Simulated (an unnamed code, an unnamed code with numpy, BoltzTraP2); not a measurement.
## RbBr: electron mobility against temperature, fitted and tested on a withheld row

The database entry behind the starting cell differs from later determinations by our own check (about 0.5 % short), so it need not match the best structure at ambient conditions.

System: RbBr, 1 Rb and 1 Br in the cell, space group Fm-3m. Cell as run: a = 4.847, b = 4.847, c = 4.847 Å, angles 60.0, 60.0, 60.0°, 2 atoms. From the study “What limits the mobility in RbBr”.

Method: DFT LDA, scalar-relativistic, plane waves, PAW (unnamed code). Settings shared by all rows: cutoff 420 eV. The continuum model cannot tell whether a carrier traps itself on a few atoms, as holes do in many halides and oxides. These are closed-form models on parabolic, isotropic bands, good for trends. They leave out intervalley, optical deformation and piezoelectric scattering, so where polar coupling is weak the mobilities can be several times too high, for holes up to ten times. Semilocal functionals usually give gaps that are too small, and light masses that are too light along with them. Spin–orbit coupling is left out, which can shift and split bands of the heavier elements.

Polar modes alone.

The table, with one value held back:

| temperature (K) | electron mobility (cm²/Vs) |
| --- | --- |
| 100 | 37.2 |
| 150 | 26.2 |
| 200 | ? |
| 300 | 18.8 |
| 400 | 17.0 |
| 500 | 15.8 |
| 700 | 14.1 |

Q: Fit the rows given and predict the electron mobility at temperature = 200 K.

**Law.** Phonon-limited mobilities often follow a power of the temperature over a limited range, a straight line of ln μ against ln T. Only rows from 200 K up are used. In symbols, ln μ = c0 + c1 ln T, with electron mobility in cm²/Vs.

**Fit.** Least squares on 4 rows: the means are 6.11525 for ln T and 2.79333 for ln μ; the sums about the means are Sxx = 0.384441 and Sxy = -0.130209. So c1 = Sxy/Sxx = -0.3387 and c0 = 2.79333 − c1 × 6.11525 = 4.8645.

```csv
temperature (K),ln T,ln μ,computed,fit,computed − fit
300,5.7038,2.9339,18.8,18.78,0.02
400,5.9915,2.8332,17.0,17.03,-0.03
500,6.2146,2.7600,15.8,15.79,0.01
700,6.5511,2.6462,14.1,14.09,0.01
```

The exponent is c1 = -0.339, so μ goes as T^-0.34 over this range.

**Prediction.** At temperature = 200 K, ln T = 5.2983, the fit gives ln μ = 3.0700, so the law predicts 21.54 cm²/Vs. The computed value is 22.3 cm²/Vs, 0.76 above the prediction (3.5 % of it). The row lies beyond the fitted rows, so this is an extrapolation.

So the prediction fails: the law follows the fitted rows but not this one.

Measured cost of this study's runs, whether or not they are used above (LDA, RbBr, 2 atoms), all on 2 threads of Arm Neoverse V2, shared host:

| program | run | k-mesh | cutoff | dense mesh | runs | wall time |
| --- | --- | --- | --- | --- | --- | --- |
| unnamed code | SCF | 4×4×4 | 420 eV | – | 1 | 0.41 s |
| unnamed code | SCF | 6×6×6 | 420 eV | – | 2 | 0.66 to 0.81 s each |
| unnamed code | SCF, dense-mesh levels and bands, from a saved state | 6×6×6 | 420 eV | 16×16×16 | 1 | 3.5 s |
| unnamed code | SCF and states at listed k-points, from a saved state | 6×6×6 | 420 eV | – | 1 | 3.8 s |
| BoltzTraP2 | BoltzTraP2 interpolation and integration | – | – | 16×16×16 | 1 | 4.9 s |
| unnamed code | SCF and states at listed k-points | 6×6×6 | 420 eV | – | 6 | 0.86 to 1.4 s each |
| unnamed code | DFPT phonons | 6×6×6 | 420 eV | – | 1 | 12 s |

[Launcher and loader lines and one remark on files are left out of these logs.]

[Logs are printed without paths, hosts, clocks, repeated set-up lines and the standing remarks that a program may print on its own settings, such as how far it seeks lower states.]

[Hosts, paths, dates, database ids (printed as entryN), source tags and the programs' standing remarks are cut or masked in the printed files.]
